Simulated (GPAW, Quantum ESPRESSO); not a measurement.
Consider SiS2 (I-42d).

```xyz
6
Lattice="-2.7100 2.7100 4.3590 2.7100 -2.7100 4.3590 2.7100 2.7100 -4.3590" Properties=species:S:1:pos:R:3 pbc="T T T"
S     4.0650    1.2314   -1.0897
S     1.4786    1.3550    5.4487
S    -1.3550    1.4786    3.2692
S     1.2314    1.3550    1.0897
Si    0.0000    2.7100    2.1795
Si    0.0000    0.0000    0.0000
```

Absorber: atom 5, with 4 S at 2.13 Å (distorted tetrahedral, site symmetry -4). Method: Quantum ESPRESSO XSpectra, LDA, full core hole (charged cell), 6-atom cell with 5.4 Å between holes, 5×5×5 k points, dipole transitions, Lorentzian half width 0.3 eV up to 4 eV, rising linearly to 2.5 eV at 25 eV (counted from xe0, 1.1 eV below the zero used here).

**Question.** Where do the maxima of the Si K edge fall?

Main maxima up to 24 eV above the zero (height): 1.9 eV (3.44) and 11.1 eV (0.84). A K edge sees empty p states on the absorber. The total-energy difference plus the lowest empty eigenvalue puts the zero at 1845.89 eV. One term is added: -14.86 eV, since the hole is spin-paired here and a spin-polarised one costs that much less in the free atom (computed apart). The photon energy is then 1831.03 eV. The tabulated edge of the element is 1839 eV. The functional and the charged cell's background leave an error in such absolute values: in the free atom LDA prices this hole 7.8 eV below PBE (computed apart), and PBE is itself good to a few eV.

The Si K spectrum (energy from the lowest empty level; intensity scaled to a mean of 1 over the first 20 eV; the points at xe0, where the cut of filled states can leave a spike, are interpolated; polarised curves are means over the symmetry-equivalent atoms):

```
E (eV)  isotropic  ε ⊥ c  ε ∥ c
  -2.0       0.06   0.06   0.07
  -1.0       0.11   0.10   0.13
   0.0       0.32   0.29   0.38
   1.0       1.62   1.49   1.89
   2.0       3.39   3.29   3.60
   3.0       1.39   1.44   1.29
   4.0       1.12   1.12   1.13
   5.0       0.97   1.17   0.55
   6.0       0.68   0.78   0.48
   7.0       0.69   0.77   0.52
   8.0       0.77   0.83   0.63
   9.0       0.81   0.83   0.77
  10.0       0.83   0.83   0.83
  11.0       0.84   0.83   0.87
  12.0       0.84   0.80   0.92
  13.0       0.83   0.78   0.93
  14.0       0.81   0.79   0.86
  15.0       0.80   0.81   0.77
  16.0       0.80   0.83   0.74
  17.0       0.80   0.82   0.75
  18.0       0.79   0.80   0.77
  19.0       0.79   0.79   0.79
  20.0       0.79   0.80   0.79
  21.0       0.79   0.80   0.77
  22.0       0.77   0.79   0.73
  23.0       0.75   0.78   0.70
  24.0       0.73   0.76   0.67
  25.0       0.72   0.75   0.66
  26.0       0.70   0.72   0.66
  27.0       0.68   0.69   0.66
  28.0       0.67   0.66   0.67
  29.0       0.66   0.64   0.69
  30.0       0.65   0.63   0.71
  31.0       0.66   0.62   0.73
  32.0       0.65   0.61   0.74
```

The holes are only 5.4 Å apart, so the shape is probably not converged with cell size; no larger cell was run here. The structure is a published determination, not relaxed.

Run times and hardware (LDA, SiS2, 6 atoms, cutoff 47 Ry), on shared hosts:

| program | run | k-mesh | core hole | hardware | wall time |
| --- | --- | --- | --- | --- | --- |
| Quantum ESPRESSO's pw.x | SCF | 7×7×7 | – | 4 MPI ranks of Arm Neoverse V2 | 18 s |
| Quantum ESPRESSO's pw.x | SCF | 4×4×4 | FCH | 4 MPI ranks of Arm Neoverse V2 | 7.6 s |
| Quantum ESPRESSO's xspectra.x | a stored spectrum broadened anew | 5×5×5 | FCH | 1 thread of Arm Neoverse V2 | 3.7 s |

Each time is that of one step. Some steps read the files of earlier runs, which need not all be listed here.

[Banner, clock and machine lines of the logs are left out without a mark of their own.]

[Logs are printed without paths, hosts, clocks, repeated set-up lines and the standing remarks that a program may print on its own settings, such as how far it seeks lower states.]

[Hosts, paths, dates, database ids (printed as entryN), source tags and the programs' standing remarks are cut or masked in the printed files.]

[Lists of maxima count a maximum above −3 eV only where it reaches 4 % of the highest in the window and stands out from its surroundings by 2 % of it (1.5 % where it reaches 55 %); shoulders and weaker maxima are passed over, and of the rest the first, up to two pre-edge ones and the few strongest are named.]

[This study's Quantum ESPRESSO runs used version 7.5.]
